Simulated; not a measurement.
# Dielectric function and optical constants of SiCO4 (model structure)

Wanted: where SiCO4 (model structure) starts to absorb, how strongly, and its refractive index. The structure is a model built here, which may or may not match a known phase. It was built so: 1 of the 2 C atoms of the cell replaced by Si in the I-42d structure of CO2.

Calculated with an electronic-structure code; DFT, PBE, plane-wave PAW, default files, scalar-relativistic, independent-particle optical response without local fields.

Most raw output is cut from this account.

## 1. Set-up

It takes space group I-4 (No. 82, tetragonal). Conventional cell: a = 3.821 Å, b = 3.821 Å, c = 6.367 Å, α = 90.00°, β = 90.00°, γ = 90.00°. Nearest to Si lie 4 O at 1.49 Å. Nearest to O lie 1 Si at 1.49 Å and 1 C at 1.49 Å. C has 4 O at 1.49 Å nearest. 1 of the 2 C atoms of the cell replaced by Si in the I-42d structure of CO2. Farther neighbours and most contacts between anions are not listed.

## 2. Relaxation

Spectra hang on bond lengths, so the cell is first brought to its minimum.

This step: DFT, PBE, plane-wave PAW, default files, scalar-relativistic, relaxation.

input.yaml

```yaml
crystal:
  lattice:
    - [-1.9103732, 1.9103732, 3.18327404]
    - [1.9103732, -1.9103732, 3.18327404]
    - [1.9103732, 1.9103732, -3.18327404]
  atoms:
    - { symbol: Si, position: [0.75, 0.25, 0.5] }
    - { symbol: O, position: [0.089, 0.625, 0.964] }
    - { symbol: O, position: [0.875, 0.911, 0.536] }
    - { symbol: O, position: [0.661, 0.125, 0.036] }
    - { symbol: O, position: [0.375, 0.339, 0.464] }
    - { symbol: C, position: [0.0, 0.0, 0.0] }
kpoints:
  mp_grid: { grid: [8, 8, 8] }
scf:
  occupations: { method: fermi_dirac, width: 0.05 }
hamiltonian:
  xc: pbe
  pseudopotentials: { kind: paw }
output:
  forces: true
  stress: true
relax:
  f_tol: 0.02
  max_steps: 50
  cell: {}
```

Command:

```
$ dft run input.yaml --threads 2 --pin off --max-ram 5120MiB --backend cpu --events-out ev --progress --plain --runs-dir out
```

Run time: 23 s. Hardware: 2 threads of AMD EPYC 9R45, shared host; peak memory 0.52 GiB.

Relaxation path:

| step | energy less that of the first step (eV) | largest force component (eV/Å) | pressure (GPa) | volume (Å³) |
| --- | --- | --- | --- | --- |
| 1 | 0.0000 | 7.4087 | 55.03 | 46.47 |
| 2 | -3.0515 | 3.5800 | 18.98 | 52.52 |
| 3 | -3.3694 | 3.4175 | 19.83 | 57.18 |
| 4 | -3.9570 | 0.7426 | -2.62 | 59.54 |
| 5 | -3.9938 | 0.2885 | -1.27 | 59.12 |
| 6 | -4.0004 | 0.0064 | -0.02 | 59.07 |
| 7 | -4.0006 | 0.0020 | 0.03 | 59.04 |
| 8 | -4.0006 | 0.0030 | -0.01 | 59.05 |
| 9* | -4.2773 | 0.0260 | 5.87 | 59.05 |
| 10 | -4.3457 | 0.0119 | 3.09 | 61.50 |
| 11 | -4.3522 | 0.0080 | 0.20 | 64.02 |
| 12 | -4.3511 | 0.0070 | -0.02 | 64.18 |
| 13 | -4.3502 | 0.1065 | 0.51 | 64.18 |
| 14 | -4.3509 | 0.0026 | 0.00 | 64.20 |
| 15* | -4.3989 | 0.0046 | 0.32 | 64.20 |
| 16 | -4.3990 | 0.0067 | 0.02 | 64.64 |
| 17* | -4.4013 | 0.0069 | 0.03 | 64.64 |
| 18 | -4.4009 | 0.0003 | 0.00 | 64.75 |
| 19* | -4.4015 | 0.0003 | 0.00 | 64.75 |

Relaxation steps marked * repeat the geometry before them on a plane-wave basis chosen anew for their cell, so energy and pressure can jump there. Relaxation step 13 was tried and not accepted.

The run keeps the 4 symmetry operations that it works with, so distortions that break them were not tested.

| cell as run | before | after | change |
| --- | --- | --- | --- |
| a (Å) | 4.175 | 4.550 | +9.0 % |
| b (Å) | 4.175 | 4.550 | +9.0 % |
| c (Å) | 4.175 | 4.550 | +9.0 % |
| α (°) | 125.54 | 121.75 | -3.0 % |
| β (°) | 125.54 | 121.75 | -3.0 % |
| γ (°) | 80.64 | 86.99 | +7.9 % |
| volume (Å³/atom) | 7.74 | 10.79 | +39.3 % |

The atoms that moved most (Å, as changes of fractional coordinates times the final cell):

| atom | dx | dy | dz | length |
| --- | --- | --- | --- | --- |
| O4 | -0.137 | 0.325 | 0.044 | 0.355 |
| O3 | 0.325 | 0.137 | -0.044 | 0.355 |
| O2 | 0.137 | -0.325 | 0.044 | 0.355 |
| O5 | -0.325 | -0.137 | -0.044 | 0.355 |

The relaxed structure:

```cif
data_structure
_symmetry_space_group_name_H-M 'P 1'
_symmetry_Int_Tables_number 1
_cell_length_a 4.5502
_cell_length_b 4.5502
_cell_length_c 4.5502
_cell_angle_alpha 121.753
_cell_angle_beta 121.753
_cell_angle_gamma 86.989
_cell_volume 64.75
loop_
_atom_site_label
_atom_site_type_symbol
_atom_site_fract_x
_atom_site_fract_y
_atom_site_fract_z
_atom_site_occupancy
Si1 Si 0.75000 0.25000 0.50000 1
O2 O 0.02246 0.66275 0.92173 1
O3 O 0.89927 0.97754 0.64029 1
O4 O 0.74102 0.10073 0.07827 1
O5 O 0.33725 0.25898 0.35971 1
C6 C 0.00000 0.00000 0.00000 1
```

The relaxation ends with a largest force component of 2.8e-4 eV/Å and a pressure of 0.00 GPa.

## 3. Ground state and bands

First the ground state: is it a metal or has it a gap?

This step: DFT, PBE, plane-wave PAW, default files, scalar-relativistic, ground state.

input.yaml

```yaml
crystal:
  lattice:
    - [-2.21456781, 2.21456781, 3.3009129476]
    - [2.21456781, -2.21456781, 3.3009129476]
    - [2.21456781, 2.21456781, -3.3009129476]
  atoms:
    - { symbol: Si, position: [0.75, 0.25, 0.5] }
    - { symbol: O, position: [0.0224568369, 0.6627492716, 0.9217305169] }
    - { symbol: O, position: [0.89927368, 0.9775431631, 0.6402924347] }
    - { symbol: O, position: [0.7410187547, 0.10072632, 0.0782694831] }
    - { symbol: O, position: [0.3372507284, 0.2589812453, 0.3597075653] }
    - { symbol: C, position: [0.0, 0.0, 0.0] }
kpoints:
  mp_grid: { grid: [7, 7, 7] }
  band_path:
    path:
      - [[0.0, 0.0, 0.0], [0.0, 0.0, 0.5], [-0.22505042, 0.22505042, 0.5], [-0.36252521, 0.36252521, 0.36252521], [0.0, 0.0, 0.0], [0.5, 0.5, -0.5], [0.36252521, 0.63747479, -0.36252521], [0.0, 0.5, 0.0], [0.25, 0.25, 0.25], [0.5, 0.5, -0.22505042], [0.5, 0.5, -0.5]]
      - [[0.0, 0.0, 0.5], [0.25, 0.25, 0.25]]
    npoints: 6
scf:
  occupations: { method: fermi_dirac, width: 0.05 }
  n_extra_bands: 10
hamiltonian:
  xc: pbe
  pseudopotentials: { kind: paw }
output:
  forces: true
  stress: true
  populations: true
  write_bands: true
```

Elapsed: 2.4 s, on 2 threads; peak memory 0.46 GiB; 4.7 s of CPU time.

This step gave:

* free energy: -3157.3827 eV
* Fermi energy: 6.276 eV
* gap by band count: 6.909 eV
* electrons: 32
* symmetry operations: 4
* pressure: 0.004632 GPa
* gap on the k-mesh: 6.909 eV
* volume: 64.75 Å³
* gap on the path: 6.889 eV
* least direct gap on the path: 7.172 eV

There is a gap, 6.89 eV on the path, so no carriers' term is needed. The cell is left with a pressure of 0.0 GPa after its relaxation.

Electronic bands along the path, in eV, zero at the Fermi level; v1 is the highest filled band, c1 the lowest empty one:

| point | v4 | v3 | v2 | v1 | c1 | c2 | c3 | c4 |
| --- | --- | --- | --- | --- | --- | --- | --- | --- |
| Γ | -4.67 | -4.48 | -3.81 | -3.81 | 3.36 | 4.86 | 6.65 | 6.65 |
| halfway | -4.76 | -4.45 | -3.77 | -3.71 | 4.59 | 5.20 | 5.89 | 7.02 |
| X | -4.56 | -3.91 | -3.75 | -3.71 | 5.18 | 5.48 | 5.72 | 7.06 |
| halfway | -4.54 | -3.94 | -3.80 | -3.73 | 5.17 | 5.54 | 5.73 | 6.93 |
| Y | -4.67 | -4.19 | -3.77 | -3.70 | 5.17 | 5.70 | 5.77 | 6.64 |
| halfway | -4.85 | -4.36 | -3.74 | -3.65 | 5.21 | 5.62 | 6.07 | 6.49 |
| S | -4.82 | -4.53 | -3.70 | -3.65 | 5.17 | 5.58 | 6.13 | 6.53 |
| halfway | -4.77 | -4.48 | -3.87 | -3.73 | 4.51 | 5.30 | 6.25 | 6.59 |
| Γ | -4.67 | -4.48 | -3.81 | -3.81 | 3.36 | 4.86 | 6.65 | 6.65 |
| halfway | -5.08 | -4.88 | -3.70 | -3.70 | 4.60 | 5.53 | 6.21 | 6.21 |
| Z | -5.61 | -4.74 | -3.52 | -3.52 | 5.84 | 5.84 | 5.88 | 5.94 |
| halfway | -5.26 | -4.68 | -3.57 | -3.56 | 5.53 | 5.71 | 5.99 | 6.20 |
| S1 | -4.82 | -4.53 | -3.70 | -3.65 | 5.17 | 5.58 | 6.13 | 6.53 |
| halfway | -4.65 | -4.34 | -3.80 | -3.72 | 4.87 | 5.64 | 6.16 | 6.74 |
| N | -4.74 | -4.35 | -3.85 | -3.58 | 4.71 | 5.71 | 6.19 | 6.80 |
| halfway | -4.60 | -4.28 | -3.83 | -3.69 | 4.93 | 5.56 | 5.88 | 6.57 |
| P | -4.48 | -4.08 | -3.88 | -3.74 | 5.32 | 5.33 | 5.59 | 6.37 |
| halfway | -4.54 | -4.05 | -3.81 | -3.73 | 5.16 | 5.50 | 5.71 | 6.62 |
| Y1 | -4.67 | -4.19 | -3.77 | -3.70 | 5.17 | 5.70 | 5.77 | 6.64 |
| halfway | -5.16 | -4.60 | -3.61 | -3.58 | 5.40 | 5.74 | 5.96 | 6.26 |
| Z | -5.61 | -4.74 | -3.52 | -3.52 | 5.84 | 5.84 | 5.88 | 5.94 |
| jump to X | -4.56 | -3.91 | -3.75 | -3.71 | 5.18 | 5.48 | 5.72 | 7.06 |
| halfway | -4.53 | -3.99 | -3.81 | -3.73 | 5.25 | 5.41 | 5.64 | 6.64 |
| P | -4.48 | -4.08 | -3.88 | -3.74 | 5.32 | 5.33 | 5.59 | 6.37 |

## 4. Spectrum

With the density converged, the vertical transitions are summed over the zone.

This step: DFT, PBE, plane-wave PAW, default files, scalar-relativistic, independent-particle optical response without local fields.

input.yaml, the sections that differ from step 3:

```yaml
kpoints:
  mp_grid: { grid: [7, 7, 7] }
scf:
  occupations: { method: fixed }
output:
  optics:
    e_range: [0, 25]
    de: 0.05
    sigma: 0.1
    nscf_kmesh: { grid: [8, 8, 8] }
    bands: auto
# crystal, hamiltonian: as in step 3
```

It took 23 s on 2 threads; peak memory 1.4 GiB; 46 s of CPU time.

Read-outs, printed or worked out from the files:

```
electronic dielectric constant ε∞, mean over x, y and z (by symmetry where fewer were run) : 2.821
absorption onset, first axis (α over 10⁴ cm⁻¹, or the direct gap if that lies higher)      : 7.840 eV
main peak of Im epsilon, first axis                                                        : 9.233 eV
least direct gap on the mesh                                                               : 7.172 eV
bands summed                                                                               : 73
spectra valid up to                                                                        : 48.55 eV
program's estimate of the k-sum error in Im epsilon                                        : 0.11 %
electrons in the f-sum                                                                     : 24.10
```

The Im ε has structure finer than the step of the table below, so its rows give means over 1 eV, whole bins alone (the curve runs from 0 to 25 eV). Peaks (eV: height): E ∥ x or y 9.2: 5.22, 12.4: 2.95, 15.3: 4.30, 16.1: 3.51, 16.9: 3.39, 17.9: 2.59; E ∥ z 9.3: 5.98, 11.1: 4.21, 15.4: 4.28, 18.0: 2.69.

Table of Im ε by photon energy; means over each step:

| photon energy (eV) | E ∥ x or y | E ∥ z |
| --- | --- | --- |
| 6 | 0 | 0 |
| 7 | 0.00338 | 0.00222 |
| 8 | 0.452 | 0.574 |
| 9 | 3.77 | 3.58 |
| 10 | 4.02 | 3.23 |
| 11 | 2.67 | 3.78 |
| 12 | 2.33 | 2.38 |
| 13 | 2.39 | 1.77 |
| 14 | 2.50 | 1.52 |
| 15 | 2.95 | 2.47 |
| 16 | 3.10 | 2.72 |
| 17 | 2.37 | 1.86 |
| 18 | 2.08 | 2.35 |
| 19 | 1.35 | 1.89 |
| 20 | 1.16 | 1.66 |
| 21 | 1.09 | 1.01 |
| 22 | 0.732 | 0.786 |
| 23 | 0.695 | 0.794 |
| 24 | 0.757 | 0.734 |

Re ε against photon energy:

| photon energy (eV) | E ∥ x or y | E ∥ z |
| --- | --- | --- |
| 0 | 2.84 | 2.78 |
| 1 | 2.86 | 2.79 |
| 2 | 2.89 | 2.82 |
| 3 | 2.96 | 2.89 |
| 4 | 3.07 | 2.99 |
| 5 | 3.23 | 3.15 |
| 6 | 3.49 | 3.40 |
| 7 | 3.97 | 3.87 |
| 8 | 5.37 | 5.23 |
| 9 | 5.95 | 5.78 |
| 10 | 2.34 | 2.65 |
| 11 | 1.7 | 2.30 |
| 12 | 2.20 | 0.851 |
| 13 | 2.06 | 1.11 |
| 14 | 2.00 | 1.75 |
| 15 | 2.02 | 2.19 |
| 16 | 0.643 | 0.247 |
| 17 | -0.504 | 0.834 |
| 18 | -0.403 | 0.523 |
| 19 | -0.116 | 0.361 |
| 20 | 0.0420 | -0.174 |
| 21 | 0.104 | -0.0141 |
| 22 | 0.141 | 0.257 |
| 23 | 0.407 | 0.402 |
| 24 | 0.366 | 0.393 |
| 25 | 0.367 | 0.427 |

The loss function −Im 1/ε at q → 0 has structure finer than the step of the table below, so its rows give means over 1 eV, whole bins alone (the curve runs from 0 to 25 eV). Peaks (eV: height): E ∥ x or y 16.6: 0.542, 22.2: 1.37, 24.1: 1.11; E ∥ z 12.5: 0.430, 16.5: 0.548, 21.7: 1.28, 23.6: 1.15.

Loss function −Im 1/ε at q → 0 against energy loss; means over each step:

| energy loss (eV) | E ∥ x or y | E ∥ z |
| --- | --- | --- |
| 6 | 0 | 0 |
| 7 | 1.8e-4 | 1.3e-4 |
| 8 | 0.0120 | 0.0177 |
| 9 | 0.0877 | 0.0872 |
| 10 | 0.185 | 0.183 |
| 11 | 0.271 | 0.208 |
| 12 | 0.245 | 0.364 |
| 13 | 0.269 | 0.389 |
| 14 | 0.265 | 0.279 |
| 15 | 0.242 | 0.213 |
| 16 | 0.316 | 0.373 |
| 17 | 0.422 | 0.424 |
| 18 | 0.474 | 0.409 |
| 19 | 0.728 | 0.516 |
| 20 | 0.860 | 0.599 |
| 21 | 0.909 | 0.987 |
| 22 | 1.29 | 1.18 |
| 23 | 1.10 | 1.02 |
| 24 | 0.978 | 1.04 |

Values under 1 per cm are given as 1. Table of absorption coefficient by photon energy:

| photon energy (eV) | E ∥ x or y (1/cm) | E ∥ z (1/cm) |
| --- | --- | --- |
| 0.000 | 1 | 1 |
| 0.500 | 1 | 1 |
| 1.000 | 1 | 1 |
| 1.500 | 1 | 1 |
| 2.000 | 1 | 1 |
| 2.500 | 1 | 1 |
| 3.000 | 1 | 1 |
| 3.500 | 1 | 1 |
| 4.000 | 1 | 1 |
| 4.500 | 1 | 1 |
| 5.000 | 1 | 1 |
| 5.500 | 1 | 1 |
| 6.000 | 1 | 1 |
| 6.500 | 1 | 1 |
| 7.000 | 4.17 | 1 |
| 7.500 | 3141 | 3091 |
| 8.000 | 27414 | 68452 |
| 8.500 | 3.0e5 | 2.9e5 |
| 9.000 | 7.2e5 | 5.6e5 |
| 9.500 | 9.7e5 | 1.0e6 |
| 10.000 | 1.1e6 | 8.8e5 |
| 10.500 | 1.1e6 | 8.2e5 |
| 11.000 | 9.9e5 | 1.2e6 |
| 11.500 | 8.4e5 | 1.3e6 |
| 12.000 | 6.6e5 | 1.0e6 |
| 12.500 | 1.1e6 | 1.0e6 |
| 13.000 | 9.7e5 | 9.3e5 |
| 13.500 | 1.0e6 | 7.5e5 |
| 14.000 | 1.2e6 | 7.5e5 |
| 14.500 | 1.2e6 | 8.1e5 |
| 15.000 | 1.3e6 | 8.6e5 |
| 15.500 | 1.9e6 | 1.9e6 |
| 16.000 | 1.9e6 | 1.7e6 |
| 16.500 | 1.6e6 | 1.4e6 |
| 17.000 | 2.2e6 | 1.3e6 |
| 17.500 | 1.7e6 | 1.6e6 |
| 18.000 | 2.2e6 | 1.9e6 |
| 18.500 | 2.1e6 | 1.7e6 |
| 19.000 | 1.6e6 | 1.6e6 |
| 19.500 | 1.6e6 | 1.9e6 |
| 20.000 | 1.5e6 | 2.0e6 |
| 20.500 | 1.4e6 | 1.9e6 |
| 21.000 | 1.6e6 | 1.5e6 |
| 21.500 | 1.5e6 | 1.4e6 |
| 22.000 | 1.2e6 | 1.2e6 |
| 22.500 | 1.0e6 | 1.1e6 |
| 23.000 | 1.1e6 | 1.1e6 |
| 23.500 | 1.0e6 | 1.3e6 |
| 24.000 | 1.2e6 | 1.1e6 |
| 24.500 | 1.2e6 | 1.2e6 |
| 25.000 | 1.1e6 | 1.1e6 |

Refractive index n and extinction k against photon energy:

| photon energy (eV) | n, E ∥ x or y | k, E ∥ x or y | n, E ∥ z | k, E ∥ z |
| --- | --- | --- | --- | --- |
| 0 | 1.69 | 0 | 1.67 | 0 |
| 1 | 1.69 | 0 | 1.67 | 0 |
| 2 | 1.70 | 0 | 1.68 | 0 |
| 3 | 1.72 | 0 | 1.70 | 0 |
| 4 | 1.75 | 0 | 1.73 | 0 |
| 5 | 1.80 | 0 | 1.77 | 0 |
| 6 | 1.87 | 0 | 1.84 | 0 |
| 7 | 1.99 | 5.9e-6 | 1.97 | 0 |
| 8 | 2.32 | 0.0338 | 2.29 | 0.0844 |
| 9 | 2.56 | 0.789 | 2.48 | 0.616 |
| 10 | 1.88 | 1.10 | 1.84 | 0.868 |
| 11 | 1.58 | 0.891 | 1.84 | 1.05 |
| 12 | 1.58 | 0.539 | 1.25 | 0.837 |
| 13 | 1.61 | 0.737 | 1.27 | 0.709 |
| 14 | 1.64 | 0.822 | 1.42 | 0.528 |
| 15 | 1.65 | 0.844 | 1.58 | 0.565 |
| 16 | 1.44 | 1.20 | 1.18 | 1.07 |
| 17 | 1.08 | 1.29 | 1.18 | 0.741 |
| 18 | 1.00 | 1.18 | 1.28 | 1.05 |
| 19 | 0.762 | 0.834 | 1.04 | 0.846 |
| 20 | 0.768 | 0.740 | 0.906 | 0.997 |
| 21 | 0.800 | 0.733 | 0.691 | 0.702 |
| 22 | 0.673 | 0.558 | 0.739 | 0.537 |
| 23 | 0.792 | 0.469 | 0.781 | 0.456 |
| 24 | 0.787 | 0.503 | 0.783 | 0.469 |
| 25 | 0.756 | 0.451 | 0.788 | 0.441 |

Optical constants at common wavelengths, from n + ik = √ε:

| wavelength (nm) | n xy | k xy | R (%) xy | 1/α xy | n z | k z | R (%) z | 1/α z |
| --- | --- | --- | --- | --- | --- | --- | --- | --- |
| 1550 | 1.69 | 0.000 | 6.6 | over 1 mm | 1.67 | 0.000 | 6.3 | over 1 mm |
| 800 | 1.69 | 0.000 | 6.6 | over 1 mm | 1.67 | 0.000 | 6.4 | over 1 mm |
| 633 | 1.70 | 0.000 | 6.7 | over 1 mm | 1.68 | 0.000 | 6.4 | over 1 mm |
| 532 | 1.71 | 0.000 | 6.8 | over 1 mm | 1.69 | 0.000 | 6.5 | over 1 mm |
| 450 | 1.71 | 0.000 | 6.9 | over 1 mm | 1.69 | 0.000 | 6.6 | over 1 mm |
| 248 | 1.80 | 0.000 | 8.1 | over 1 mm | 1.77 | 0.000 | 7.8 | over 1 mm |
| 193 | 1.91 | 0.000 | 9.8 | over 1 mm | 1.89 | 0.000 | 9.4 | over 1 mm |

Through 1 µm of it, D65 light comes out colourless (x = 0.313, y = 0.329; 87 % transmitted).

At 1064 nm the birefringence n(z) − n(x) is -0.020: the crystal is uniaxial negative at this level.

The f-sum over the summed bands holds 24.1 of the cell's 32 electrons outside the frozen cores, 10 of which lie in bands more than 12 eV below the Fermi level, whose transitions come at higher energies. Up to 25 eV the strength has a mean oscillator energy of 13.9 eV, well above the main peak, so higher transitions carry much of it.

## 5. Static response with local fields

A static field by perturbation theory: the induced potential is included, and the Born charges come with it.

This step: DFT, PBE, plane-wave PAW, default files, scalar-relativistic, static field response by perturbation theory with local fields.

input.yaml, as its differences from that of step 4:

```diff
@@ -19,8 +19,2 @@
   pseudopotentials: { kind: paw }
-output:
-  optics:
-    e_range: [0, 25]
-    de: 0.05
-    sigma: 0.1
-    nscf_kmesh: { grid: [8, 8, 8] }
-    bands: auto
+dielectric: {}
```

Elapsed: 23 s, on 2 threads; peak memory 1.1 GiB.

Read-outs, printed or worked out from the files:

| Property | Result |
| --- | --- |
| electronic dielectric constant ε∞, mean over x, y and z (by symmetry where fewer were run) | 2.681 |

ε∞ with local fields:

```
2.68 0.00 0.00
0.00 2.68 0.00
0.00 0.00 2.69
```

Diagonal elements. Born, by row:

| atom | Z*xx (e) | Z*yy (e) | Z*zz (e) |
| --- | --- | --- | --- |
| Si1 | 3.42 | 3.42 | 3.472 |
| O2 | -2.104 | -1.063 | -1.602 |
| O3 | -1.063 | -2.104 | -1.602 |
| O4 | -2.104 | -1.063 | -1.602 |
| O5 | -1.063 | -2.104 | -1.602 |
| C6 | 2.914 | 2.914 | 2.936 |

The principal values of the ε∞ with local fields are 2.68, 2.68 and 2.69.

## 6. Outcome

```
gap on the path                                                                                                                : 6.89 eV
least direct gap on the path                                                                                                   : 7.17 eV
electronic dielectric constant ε∞, mean over x, y and z (by symmetry where fewer were run) (independent particles)             : 2.82
absorption onset, first axis (α over 10⁴ cm⁻¹, or the direct gap if that lies higher)                                          : 7.84 eV
main peak of Im epsilon, first axis                                                                                            : 9.23 eV
electronic dielectric constant ε∞, mean over x, y and z (by symmetry where fewer were run) (static response with local fields) : 2.68
```

At this level (PBE, independent particles) SiCO4 has a mean ε∞ = 2.82 (2.68 with local fields) and n = 1.69 at 1550 nm (E ∥ x); absorption sets in near 7.8 eV, and Im ε peaks at 9.2 eV (E ∥ x). The cell grew by 39.3 % in volume. The gap is indirect (6.89 eV), so absorption without phonons can begin only at the direct gap of 7.17 eV. The absorption coefficient passes 10⁴ cm⁻¹ only at 7.84 eV, 0.67 eV above the least direct gap: the lowest transitions are weak or forbidden for this polarisation, or few states take part. Distinct maxima of Im ε, read by a parabola through the highest points, lie at 9.23 eV (5.2), 15.37 eV (4.3), 16.14 eV (3.5) and 16.86 eV (3.4) for E ∥ x or y. The static values by axis are 2.84 (xy), 2.78 (z). The f-sum over the summed bands holds 24.1 of the cell's 32 electrons outside the frozen cores, 10 of which lie in bands more than 12 eV below the Fermi level, whose transitions come at higher energies. Up to 25 eV the strength has a mean oscillator energy of 13.9 eV, well above the main peak, so higher transitions carry much of it. Through 1 µm of it, D65 light comes out colourless (x = 0.313, y = 0.329; 87 % transmitted). In the base spectrum excitons and phonon-assisted transitions are missing, and so are local fields; PBE gaps are as a rule too small, which pulls the onset down and ε∞ up. In the base run ε includes the program's bounded estimate of what the bands above those summed add. The cell grew by 39 % in the relaxation, which can come from the guessed start or, where layers or molecules are weakly bound, from the missing dispersion term; a larger cell lowers ε.

[Logs are printed without paths, hosts, clocks, repeated set-up lines and the standing remarks that a program may print on its own settings, such as how far it seeks lower states.]

[Hosts, paths, dates, database ids (printed as entryN), source tags and the programs' standing remarks are cut or masked in the printed files.]
